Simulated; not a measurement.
**V_Mg (−1) in a 32-atom cell of MgS (F-43m)**

How does the lattice of MgS (F-43m) respond to V_Mg at charge −1, and which states lie at the filling edge? The model is a cell of 32 host atoms with 1 Mg taken out.

Program: an electronic-structure code. Level of theory: plane-wave PAW DFT, PBEsol; relaxation of all atoms of a supercell at fixed charge in a uniform background; PAW set soft_1. Results are calculated unless marked as measured.

In doubt: warnings of the run leave room for a lower electronic state (in some of the runs), so energies may not be the lowest and differences between runs may mislead.

### Step 1. Starting point

The cell holds 31 atoms: 15 Mg and 16 S. Cell: a = 9.788 Å, b = 9.788 Å, c = 9.788 Å, α = 109.5°, β = 109.5°, γ = 109.5°. It derives from MgS (space group F-43m). Nearest the centre at fractional (0.250, 0.500, 0.250): S22 at 2.45 Å, S26 at 2.45 Å, S23 at 2.45 Å, S17 at 2.45 Å, Mg11 at 4.00 Å, Mg15 at 4.00 Å, Mg1 at 4.00 Å, Mg2 at 4.00 Å. The cell carries charge −1.

Screening for the image-charge correction: ε∞ = 4.14, ε0 = 6.73, computed on the host (DFPT, PBEsol, on the r2SCAN cell), and a cell off the functional's own equilibrium shifts the ionic part.

The cell's shortest repeat is 9.8 Å.

The total moment is held at 1 μB.

### Step 2. Relaxing the atoms, PBEsol

Random displacements of about 0.05 Å break the site symmetry at the start, so that the relaxation can reach a distorted minimum if there is one. Forces are taken at one point at (¼, ¼, ¼). The cell holds 1 electron more than the neutral one, with a uniform background that keeps it neutral on the whole. The electron count is odd, so at least one spin is unpaired; this run locks the moment at 1 μB.

qm1_M1.relax/input.yaml

```yaml
crystal:
  lattice:
    - [-5.65126634, 5.65126634, -5.65126634]
    - [5.65126634, 5.65126634, 5.65126634]
    - [5.65126634, -5.65126634, -5.65126634]
  atoms:
    - { symbol: Mg, position: [0.0, 0.0, 0.0] }
    - { symbol: Mg, position: [0.0, 0.25, 0.75] }
    - { symbol: Mg, position: [0.0, 0.5, 0.5] }
    - { symbol: Mg, position: [0.0, 0.75, 0.25] }
    - { symbol: Mg, position: [0.25, 0.0, 0.75] }
    - { symbol: Mg, position: [0.25, 0.25, 0.5] }
    - { symbol: Mg, position: [0.25, 0.5, 0.25] }
    - { symbol: Mg, position: [0.25, 0.75, 0.0] }
    - { symbol: Mg, position: [0.5, 0.0, 0.5] }
    - { symbol: Mg, position: [0.5, 0.25, 0.25] }
    - { symbol: Mg, position: [0.5, 0.5, 0.0] }
    - { symbol: Mg, position: [0.5, 0.75, 0.75] }
    - { symbol: Mg, position: [0.75, 0.0, 0.25] }
    - { symbol: Mg, position: [0.75, 0.25, 0.0] }
    - { symbol: Mg, position: [0.75, 0.5, 0.75] }
    - { symbol: Mg, position: [0.75, 0.75, 0.5] }
    - { symbol: S, position: [0.0, 0.0, 0.25] }
    - { symbol: S, position: [0.0, 0.25, 0.0] }
    - { symbol: S, position: [0.0, 0.5, 0.75] }
    - { symbol: S, position: [0.0, 0.75, 0.5] }
    - { symbol: S, position: [0.25, 0.0, 0.0] }
    - { symbol: S, position: [0.25, 0.25, 0.75] }
    - { symbol: S, position: [0.25, 0.5, 0.5] }
    - { symbol: S, position: [0.25, 0.75, 0.25] }
    - { symbol: S, position: [0.5, 0.0, 0.75] }
    - { symbol: S, position: [0.5, 0.25, 0.5] }
    - { symbol: S, position: [0.5, 0.5, 0.25] }
    - { symbol: S, position: [0.5, 0.75, 0.0] }
    - { symbol: S, position: [0.75, 0.0, 0.5] }
    - { symbol: S, position: [0.75, 0.25, 0.25] }
    - { symbol: S, position: [0.75, 0.5, 0.0] }
    - { symbol: S, position: [0.75, 0.75, 0.75] }
  supercell: [1, 1, 1]
  defects: [{ vacancy: 6 }]
total_charge: -1
basis:
  ecutwfc: 420
  xc_grid: 2
hamiltonian:
  xc: pbesol
  pseudopotentials: { kind: paw, paw: { folder: soft_1 }, xc_functional: pbe }
kpoints:
  mp_grid: { grid: [1, 1, 1], shift: [0.25, 0.25, 0.25] }
magnetization:
  spin_polarized: true
  initial_magnetization: 1
  spin_locking: { lock_magnetization: hard }
scf:
  occupations: { method: fixed }
  max_iter: 60
output:
  forces: true
  charged_corrections:
    epsilon: 4.14
    static_epsilon: 6.73
    defect_position: [0.25, 0.5, 0.25]
relax:
  f_tol: 0.02
  max_steps: 60
  random_displacement: { amplitude: 0.05, seed: 6192 }
checkpoint:
  write: "../qm1_M1.relax.run"
  compress: false
  write_wavefunctions: true
  write_every: 100000
```

Started as:

```sh
$ dft run input.yaml --threads 4 --pin off --max-ram 17899MiB --backend cpu --events-out ev --progress --plain --runs-dir out
```

Numbers of over 12 decimals in the logs are rounded to 6 here.

The program printed:

```text
[... repeated set-up lines and file paths are left out, and long positions are rounded to six places ...]
Engine: dft, aarch64-unknown-linux-gnu
Pseudopotentials: kind: paw
Pseudopotential: Mg, paw, valence charge 10, recommended cutoff 420 eV (normal), soft_1/Mg.paw
Pseudopotential: S, paw, valence charge 6, recommended cutoff 420 eV (normal), soft_1/S.paw
Functional definition: PBEsol
  exchange = pbesol_x
  correlation = pbesol_c
Crystal: 31 atoms, lattice volume = 721.934 Å³
Basis set: ecut = 420 eV, 14171 PW (Γ), exchange–correlation on 144×144×144 points (8 copies of the dense FFT grid, shifted against one another)
Bands: 155, of which v1, the nominal top of the filled ones, is band 124 counted from 1 (123 counted from 0)
Symmetry: 1 space group operations
k-points: 1
Non-local potential: Mg, projectors of the file, l = 0: 3, l = 1: 2, l = 2: 1
Non-local potential: S, projectors of the file, l = 0: 2, l = 1: 2, l = 2: 1
PAW form: soft (Blöchl's): semilocal exchange-correlation on the pseudo side does not see the compensation charge
PAW frozen core: Mg, regenerated for the run's functional, and the local potential with it (the file was generated under x = pbe(κ = 0.804, μ = 0.219515), c = pbe(β = 0.066725))
PAW frozen core: S, regenerated for the run's functional, and the local potential with it (the file was generated under x = pbe(κ = 0.804, μ = 0.219515), c = pbe(β = 0.066725))
PAW one-centre angular grid: Mg, 110 points (default); XC on 64 Gauss nodes
PAW one-centre angular grid: S, 110 points (default); XC on 64 Gauss nodes
Initial density: superposition of atomic densities (chi_scale 0.1, normalization cell, long waves kept (reshape's long-wave potential 0.15 eV rms))
Starting moments: Σ|m| = 1 μB on 31 of 31 sites
Initial wavefunctions: pseudopotential atomic-orbital guess
Functional: x = pbesol(κ = 0.804, μ = 0.123457), c = pbesol(β = 0.046)
iter 1 solved again at ethr=3.07e-3 eV; its pass at ethr=3.10e-3 eV (dr2=7.59e0 eV) is discarded
SCF iter   1: F=—  HF=-42875.167319 eV  |F-HF|=—  |Δ(HF+E_count)|=         —  Δρ=1.75e-2 (↑1.44e-2 ↓1.75e-2)  dr2=7.58e0  dr2_m=1.17e-1  M=1.000 μB ∫|m|=1.023 μB  β_m=0.30  ethr=3.07e-3  ⟨swp⟩=1.0  Hψ=1266  notcnv=0  defer=54
preconditioner: auto → Resta (q_TF=auto, 2.282 Å⁻¹)  ε∞=3.6  [insulator: Δε(μ)=0.022 eV  Ē_g=9.750 eV  n_scr=140 (ndim 8)  ℏωp=15.6 eV  f_vac=0.002  ε∞_Penn≈3.6]
spin=Collinear: Resta preconditioning applied to the charge; magnetization (m = ρ↑ − ρ↓) channel mixes plain (no charge-response kernel on spin).
SCF iter   2: F=—  HF=-42874.470392 eV  |F-HF|=—  |Δ(HF+E_count)|=   6.97e-1  Δρ=1.43e-2 (↑1.04e-2 ↓1.43e-2)  dr2=5.12e0  dr2_m=1.35e-1  M=1.000 μB ∫|m|=1.039 μB  β_m=0.52  ethr=3.07e-3  ⟨swp⟩=2.0  Hψ=262  notcnv=0  defer=54
SCF iter   3: F=—  HF=-42874.251869 eV  |F-HF|=—  |Δ(HF+E_count)|=   2.19e-1  Δρ=1.04e-2 (↑5.91e-3 ↓1.04e-2)  dr2=2.76e0  dr2_m=1.04e-1  M=1.000 μB ∫|m|=1.062 μB  β_m=0.57  ethr=2.07e-3  ⟨swp⟩=2.0  Hψ=339  notcnv=0  defer=56
SCF iter   4: F=—  HF=-42874.216744 eV  |F-HF|=—  |Δ(HF+E_count)|=   3.51e-2  Δρ=9.33e-3 (↑1.57e-3 ↓9.33e-3)  dr2=2.09e0  dr2_m=1.31e-1  M=1.000 μB ∫|m|=1.089 μB  β_m=0.54  ethr=1.12e-3  ⟨swp⟩=2.0  Hψ=316  notcnv=0  defer=55
SCF iter   5: F=—  HF=-42874.166443 eV  |F-HF|=—  |Δ(HF+E_count)|=   5.03e-2  Δρ=8.22e-3 (↑1.31e-3 ↓8.22e-3)  dr2=1.61e0  dr2_m=1.03e-1  M=1.000 μB ∫|m|=1.093 μB  β_m=0.50  ethr=8.44e-4  ⟨swp⟩=2.0  Hψ=263  notcnv=0  defer=54
SCF iter   6: F=—  HF=-42874.037422 eV  |F-HF|=—  |Δ(HF+E_count)|=   1.29e-1  Δρ=4.99e-3 (↑6.55e-4 ↓4.99e-3)  dr2=5.50e-1  dr2_m=4.20e-2  M=1.000 μB ∫|m|=1.082 μB  β_m=0.50  ethr=6.51e-4  ⟨swp⟩=2.0  Hψ=315  notcnv=0  defer=56
SCF iter   7: F=—  HF=-42874.046556 eV  |F-HF|=—  |Δ(HF+E_count)|=   9.13e-3  Δρ=6.51e-3 (↑4.71e-4 ↓6.51e-3)  dr2=9.76e-1  dr2_m=6.83e-2  M=1.000 μB ∫|m|=1.087 μB  β_m=0.42  ethr=2.23e-4  ⟨swp⟩=2.0  Hψ=305  notcnv=0  defer=56
SCF iter   8: F=—  HF=-42874.053834 eV  |F-HF|=—  |Δ(HF+E_count)|=   7.28e-3  Δρ=6.71e-3 (↑3.06e-4 ↓6.71e-3)  dr2=1.03e0  dr2_m=7.18e-2  M=1.000 μB ∫|m|=1.088 μB  β_m=0.37  ethr=2.23e-4  ⟨swp⟩=1.5  Hψ=264  notcnv=0  defer=53
SCF iter   9: F=—  HF=-42874.030255 eV  |F-HF|=—  |Δ(HF+E_count)|=   2.36e-2  Δρ=3.89e-3 (↑1.93e-4 ↓3.89e-3)  dr2=3.47e-1  dr2_m=2.53e-2  M=1.000 μB ∫|m|=1.079 μB  β_m=0.38  ethr=2.23e-4  ⟨swp⟩=1.5  Hψ=264  notcnv=0  defer=51
SCF iter  10: F=—  HF=-42874.024877 eV  |F-HF|=—  |Δ(HF+E_count)|=   5.38e-3  Δρ=2.46e-3 (↑1.21e-4 ↓2.46e-3)  dr2=1.36e-1  dr2_m=1.01e-2  M=1.000 μB ∫|m|=1.073 μB  β_m=0.39  ethr=1.41e-4  ⟨swp⟩=1.0  Hψ=293  notcnv=0  defer=50
SCF iter  11: F=—  HF=-42874.028787 eV  |F-HF|=—  |Δ(HF+E_count)|=   3.91e-3  Δρ=5.07e-3 (↑1.12e-4 ↓5.07e-3)  dr2=5.81e-1  dr2_m=4.23e-2  M=1.000 μB ∫|m|=1.087 μB  β_m=0.46  ethr=5.51e-5  ⟨swp⟩=1.5  Hψ=264  notcnv=0  defer=51  recentre
SCF iter  12: F=—  HF=-42874.032201 eV  |F-HF|=—  |Δ(HF+E_count)|=   3.41e-3  Δρ=5.40e-3 (↑5.38e-5 ↓5.40e-3)  dr2=6.67e-1  dr2_m=4.80e-2  M=1.000 μB ∫|m|=1.090 μB  β_m=0.47  ethr=5.51e-5  ⟨swp⟩=1.0  Hψ=263  notcnv=0  defer=50
[...]
Magnetization: 1.0000 μB (124.0000 up, 123.0000 down)
Absolute magnetization: 1.0732 μB (∫|ρ↑−ρ↓|, with the PAW one-centre terms)
Spin contamination: 0.0014 ħ² per cell (⟨S²⟩ above its minimum at these occupations)
Per-site moments (μB) at R_I (Å): [(-0.000340626, 0.988645), (0.000883082, 0.994016), (-0.00034123, 0.988725), [... 28 left out ...]
Free energy (F): -42874.398368 eV
Harris-Foulkes:  -42874.398368 eV  (|F-HF|=3.43e-9)
Internal energy: -42874.398368 eV  (E = F + TS)
E sigma→0 (E₀):  -42874.398368 eV
Fermi energy:    3.271050 (↑ 3.044421, ↓ 3.271050) eV
--- Per-component energies (eV) ---
  E_band       = -5613.603590
  E_kinetic    = 2767.229631
  E_local      = -30489.778483  (includes V_loc(G=0)·N_el)
  E_nonlocal   = 3485.040007
  E_hartree    = 10633.487220
  E_xc         = -1819.721890
  E_vxc        = -1854.585238  (∫ρ·V_xc dr)
  E_paw        = -13823.482683  (= ΣΔE_a)
  E_vpaw       = -788.480961  (= ΣTr[D̂ρ^β])
  E_aug_tail   = -0.002225  (compensation charges beyond the density's cutoff)
  E_ewald      = -13629.044069
  E_core_change = 1.874125  (= ΣΔE_core)
  E_smearing   = -0.000000  (= −TS)
  E_closure    = -0.000000  (closes the sum)
  E_deformation_potential = -10.176252  (in the stress; not in F)
  Σ components = -42874.398368   (vs F -42874.398368, Δ=0.00e0)
--- Forces (eV/Å), atoms counted from 1 ---
  atom   1  Mg     0.00010267    -0.00022274     0.00000137
  atom   2  Mg    -0.00056100    -0.00027626     0.00033264
  atom   3  Mg    -0.00048311     0.00048410    -0.00088464
  atom   4  Mg     0.00067306    -0.00038084     0.00043795
  atom   5  Mg     0.00015692     0.00014068    -0.00010293
  atom   6  Mg     0.00099643    -0.00042002     0.00018849
  atom   7  Mg     0.00023153     0.00090409     0.00031994
  atom   8  Mg     0.00010166    -0.00016761    -0.00015041
  atom   9  Mg    -0.00108498    -0.00103420    -0.00067350
  atom  10  Mg    -0.00048487     0.00070865     0.00081232
  atom  11  Mg     0.00034241    -0.00090144     0.00018484
  atom  12  Mg    -0.00004535    -0.00019403    -0.00010704
  atom  13  Mg     0.00020185    -0.00076884     0.00065306
  atom  14  Mg     0.00011331     0.00001917    -0.00018624
  atom  15  Mg     0.00108027     0.00125186    -0.00082138
  atom  16  S     -0.00108999     0.00057269    -0.00024497
  atom  17  S      0.00062303     0.00042294     0.00036565
  atom  18  S     -0.00003880     0.00002670    -0.00102501
  atom  19  S      0.00087876    -0.00027464    -0.00054727
  atom  20  S     -0.00015761    -0.00120555    -0.00040630
  atom  21  S      0.00036750     0.00158757     0.00053284
  atom  22  S     -0.00002373    -0.00033860    -0.00051479
  atom  23  S     -0.00043461    -0.00015114     0.00046152
  atom  24  S      0.00009963     0.00110863     0.00009597
  atom  25  S     -0.00038080     0.00053936     0.00088244
  atom  26  S      0.00096283    -0.00079979     0.00003009
  atom  27  S     -0.00148809    -0.00101960     0.00067662
  atom  28  S      0.00101417    -0.00000459    -0.00010436
  atom  29  S      0.00028187    -0.00072055    -0.00060311
  atom  30  S     -0.00113672     0.00089151    -0.00023845
  atom  31  S     -0.00082067     0.00022180     0.00063503
  max |Σ_I F_I| component: 2.42e-6 eV/Å
--- Charged-cell corrections in eV (Makov–Payne, q = -1.000 e, ε = 6.730) ---
  F (periodic)     = -42874.398368  (uncorrected; the corrections below are reported, never added to it)
  E_corr1          = +0.344462  (monopole, q²α_M/2εL)
  F Makov-Payne    = -42874.053906  (F + E_corr1; no measured alignment; for a localised charge, not one spread in a band: unchecked)
  no potential alignment in this run, which stands beside a crystal: run the host's input off dft write-host-input, and read the two finished runs by dft place-levels (neither reads a slab, a wire or a sheet, whose cell leaves a vacuum)
--- Band table (eV) ---
  k-point 0 ↑: bands = ["-70.7906", "-70.7905", "-70.7278", "-70.6567", [... 147 left out ...] "10.1140", "10.5059", "10.5074", "10.5074"]
  k-point 0 ↓: bands = ["-70.7902", "-70.7901", "-70.7274", "-70.6566", [... 147 left out ...] "10.1357", "10.5240", "10.5241", "10.5249"]
--- Relaxed structure (7 steps of the walk, 7 accepted, 0 SCFs on fresh bases) ---
  F+E_penalty+E_count = -42874.39836758 eV   max|allowed force component| = 1.588e-3 eV/Å
  atoms:
    - { symbol: Mg, position: [-0.001941, -0.001512, -0.000890] }
    - { symbol: Mg, position: [0.004841, 0.252586, 0.759239] }
    - { symbol: Mg, position: [-0.000120, 0.500182, 0.502667] }
    - { symbol: Mg, position: [0.005778, 0.747778, 0.253487] }
    - { symbol: Mg, position: [0.249787, 0.000125, 0.750859] }
    - { symbol: Mg, position: [0.247224, 0.253497, 0.495873] }
    - { symbol: Mg, position: [0.252425, 0.747753, 0.006848] }
    - { symbol: Mg, position: [0.499730, 0.001857, 0.500789] }
    - { symbol: Mg, position: [0.494806, 0.253561, 0.248288] }
    - { symbol: Mg, position: [0.501578, 0.500171, 0.001016] }
    - { symbol: Mg, position: [0.493912, 0.746866, 0.742570] }
    - { symbol: Mg, position: [0.749833, 0.000228, 0.250911] }
    - { symbol: Mg, position: [0.758192, 0.252593, 0.005895] }
    - { symbol: Mg, position: [0.749802, 0.500179, 0.750918] }
    - { symbol: Mg, position: [0.741396, 0.746772, 0.494887] }
    - { symbol: S, position: [-0.001617, -0.003797, 0.249785] }
    - { symbol: S, position: [4.3799883957043595e-5, 0.244661, 0.001098] }
    - { symbol: S, position: [0.000110, 0.500176, 0.753692] }
    - { symbol: S, position: [-0.002787, 0.750467, 0.502268] }
    - { symbol: S, position: [0.248732, -0.003803, -0.000531] }
    - { symbol: S, position: [0.250921, 0.249824, 0.748014] }
    - { symbol: S, position: [0.244101, 0.500187, 0.500721] }
    - { symbol: S, position: [0.255543, 0.755662, 0.256624] }
    - { symbol: S, position: [0.502372, 0.004154, 0.753764] }
    - { symbol: S, position: [0.499516, 0.252664, 0.500586] }
    - { symbol: S, position: [0.499511, 0.500160, 0.245152] }
    - { symbol: S, position: [0.501277, 0.750531, -0.001625] }
    - { symbol: S, position: [0.752698, 0.004144, 0.503441] }
    - { symbol: S, position: [0.746934, 0.249889, 0.251981] }
    - { symbol: S, position: [0.752598, 0.500184, 0.001236] }
    - { symbol: S, position: [0.747027, 0.747694, 0.748097] }
[key lines of the parts left out:]
SCF converged after 10 iterations
```

Run time: 1.7 min. Hardware: 4 threads of Arm Neoverse V1, shared host; peak memory 1.5 GiB.

The steps of the relaxation:

| step | energy less that of the first step (eV) | largest force component (eV/Å) |
| --- | --- | --- |
| 1 | 0.0000 | 0.6282 |
| 2 | -0.3224 | 0.2465 |
| 3 | -0.3291 | 0.1347 |
| 4 | -0.3733 | 0.0446 |
| 5 | -0.3743 | 0.0216 |
| 6 | -0.3748 | 0.0153 |
| 7 | -0.3750 | 0.0016 |

The atoms that moved most (Å, from the sites as typed, ahead of the random displacement, the mean shift of all atoms taken out):

| atom | dx | dy | dz | length |
| --- | --- | --- | --- | --- |
| Mg15 | -0.006 | -0.033 | 0.062 | 0.071 |
| Mg9 | 0.033 | 0.006 | 0.062 | 0.070 |
| Mg7 | 0.005 | -0.033 | -0.062 | 0.070 |
| Mg13 | -0.005 | 0.033 | -0.062 | 0.070 |
| Mg4 | -0.033 | 0.005 | -0.062 | 0.070 |
| Mg2 | 0.032 | -0.005 | -0.062 | 0.070 |
| Mg6 | 0.005 | 0.033 | 0.062 | 0.070 |
| Mg11 | -0.032 | -0.005 | 0.062 | 0.070 |

The relaxed structure:

```xyz
31
Lattice="-5.6513 5.6513 -5.6513 5.6513 5.6513 5.6513 5.6513 -5.6513 -5.6513" Properties=species:S:1:pos:R:3 pbc="T T T"
Mg   -0.0026   -0.0145    0.0075
Mg    5.6907   -2.8359   -2.8906
Mg    5.6680   -0.0147   -0.0134
Mg    5.6258    2.8260    2.7607
Mg    2.8324   -2.8310   -5.6542
Mg    2.8378    0.0274   -2.7669
Mg    2.8379    5.6136    2.7605
Mg    0.0165    0.0045   -5.6437
Mg    0.0398    2.8261   -2.7665
Mg   -0.0022    5.6554   -0.0137
Mg    5.6260    2.8155   -2.7669
Mg   -2.8183    2.8208   -5.6542
Mg   -2.8240    5.6789   -2.8906
Mg    2.8330    2.8203   -5.6543
Mg    2.8271    5.6133   -2.7664
S     1.3993   -1.4422   -1.4239
S     1.3886    1.3767    1.3762
S     7.0853   -1.4321   -1.4333
S     7.0953    1.3869    1.4184
S    -1.4301    1.3872   -1.4241
S     4.2210   -1.3974   -4.2334
S     4.2769    1.3765   -1.3825
S     4.2766    4.2643    1.3761
S     1.4442   -1.3972   -7.0753
S     1.4339    1.4218   -4.2240
S     1.3891    4.2640   -1.3818
S     1.3994    7.0835    1.4178
S    -1.3852    1.4320   -7.0754
S    -1.3849    4.2093   -4.2329
S    -1.4195    7.0728   -1.4334
S     4.2315    4.2194   -4.2239
```

The largest force component ends at 0.0016 eV/Å, within the tolerance of 0.02 eV/Å. The energy fell by 0.37 eV, counted from the randomly displaced start.

Neighbours of the ideal centre at the end:

| atom | distance (Å) |
| --- | --- |
| S26 | 2.458 |
| S17 | 2.461 |
| S23 | 2.463 |
| S22 | 2.473 |
| Mg2 | 3.922 |
| Mg7 | 3.923 |
| Mg9 | 3.926 |
| Mg15 | 3.927 |
| Mg13 | 3.931 |
| Mg4 | 3.932 |
| Mg6 | 3.935 |
| Mg11 | 3.937 |

### Step 3. A series in k-points

qm1_M1.kg/input.yaml

```yaml
crystal:
  checkpoint: "../qm1_M1.relax.run"
  host: checkpoint
total_charge: -1
basis:
  ecutwfc: 420
  xc_grid: 2
hamiltonian:
  xc: pbesol
  pseudopotentials: { kind: paw, paw: { folder: soft_1 }, xc_functional: pbe }
kpoints:
  mp_grid: { grid: [1, 1, 1] }
magnetization:
  spin_polarized: true
  initial_magnetization: 1
  spin_locking: { lock_magnetization: hard }
scf:
  occupations: { method: fixed }
  max_iter: 60
output:
  forces: true
  charged_corrections:
    epsilon: 4.14
    static_epsilon: 6.73
    defect_position: [0.25, 0.5, 0.25]
  eigenvalues: true
checkpoint:
  read: "../qm1_M1.relax.run"
  write: "../qm1_M1.kg.run"
  compress: false
  write_wavefunctions: false
  write_every: 100000
```

Single points on the same structure, on Arm Neoverse V1, shared host:

| setting | threads | energy less the last (eV) | largest force (eV/Å) | SCF cycles | time | peak memory (GiB) |
| --- | --- | --- | --- | --- | --- | --- |
| 1x1x1 Gamma-centred | 4 | 0.7328 | 0.014 | 11 | 8 s | 1.0 |
| 1x1x1 shifted 0.25 0.25 0.25 | 4 | 0.2243 | 0.002 | 4 | 8.2 s | 1.4 |
| 2x2x2 Gamma-centred | 4 | -0.0078 | 0.041 | 11 | 49 s | 2.8 |
| 2x2x2 shifted 0.5 0.5 0.5 | 4 | 0.0000 | 0.041 | 47 | 14 min | 3.4 |
| 3x3x3 Gamma-centred | 4 | 0.0011 | 0.035 | 36 | 6 min | 3.6 |
| 4x4x4 shifted 0.5 0.5 0.5 | 4 | 0.0000 | 0.034 | 37 | 15 min | 5.4 |

### Step 4. Outcome

```json
{
 "charge": "−1",
 "total moment": "1.00 μB, locked in the input",
 "energy gained in the first finished relaxation of this state as set up": "0.37 eV, from the randomly displaced start",
 "largest displacement from the ideal sites": "0.07 Å",
 "atoms nearest to the centre": "S 2.46, S 2.46, S 2.46, S 2.47, Mg 3.92, Mg 3.92, Mg 3.93, Mg 3.93, Mg 3.93, Mg 3.93, Mg 3.94, Mg 3.94 Å"
}
```

What this shows: At charge −1 the cell relaxes by 0.37 eV from its start (a figure that depends in part on that start) in its first finished relaxation; after the last one (PBEsol) atoms stand up to 0.07 Å from the ideal sites. The energy fell by 0.375 eV from the randomly displaced start; against the sites as typed, Mg15 ends farthest off, by 0.07 Å, once the mean shift is taken out. The character of the states at the filling edge was not obtained, because no run with that analysis finished for this charge. Keep in mind: one k-point off the zone centre stands for the whole zone; PBEsol makes the gap too small and tends to spread out bound carriers.

[Logs are printed without paths, hosts, clocks, repeated set-up lines and the standing remarks that a program may print on its own settings, such as how far it seeks lower states.]

[Hosts, paths, dates, database ids (printed as entryN), source tags and the programs' standing remarks are cut or masked in the printed files.]

[A defect's name tells the site on which it was built; relaxed atoms can leave that site.]

[For some hosts the program warned that the k-mesh of the response run may be too coarse for force constants and the static dielectric constant; such warnings are not shown here.]
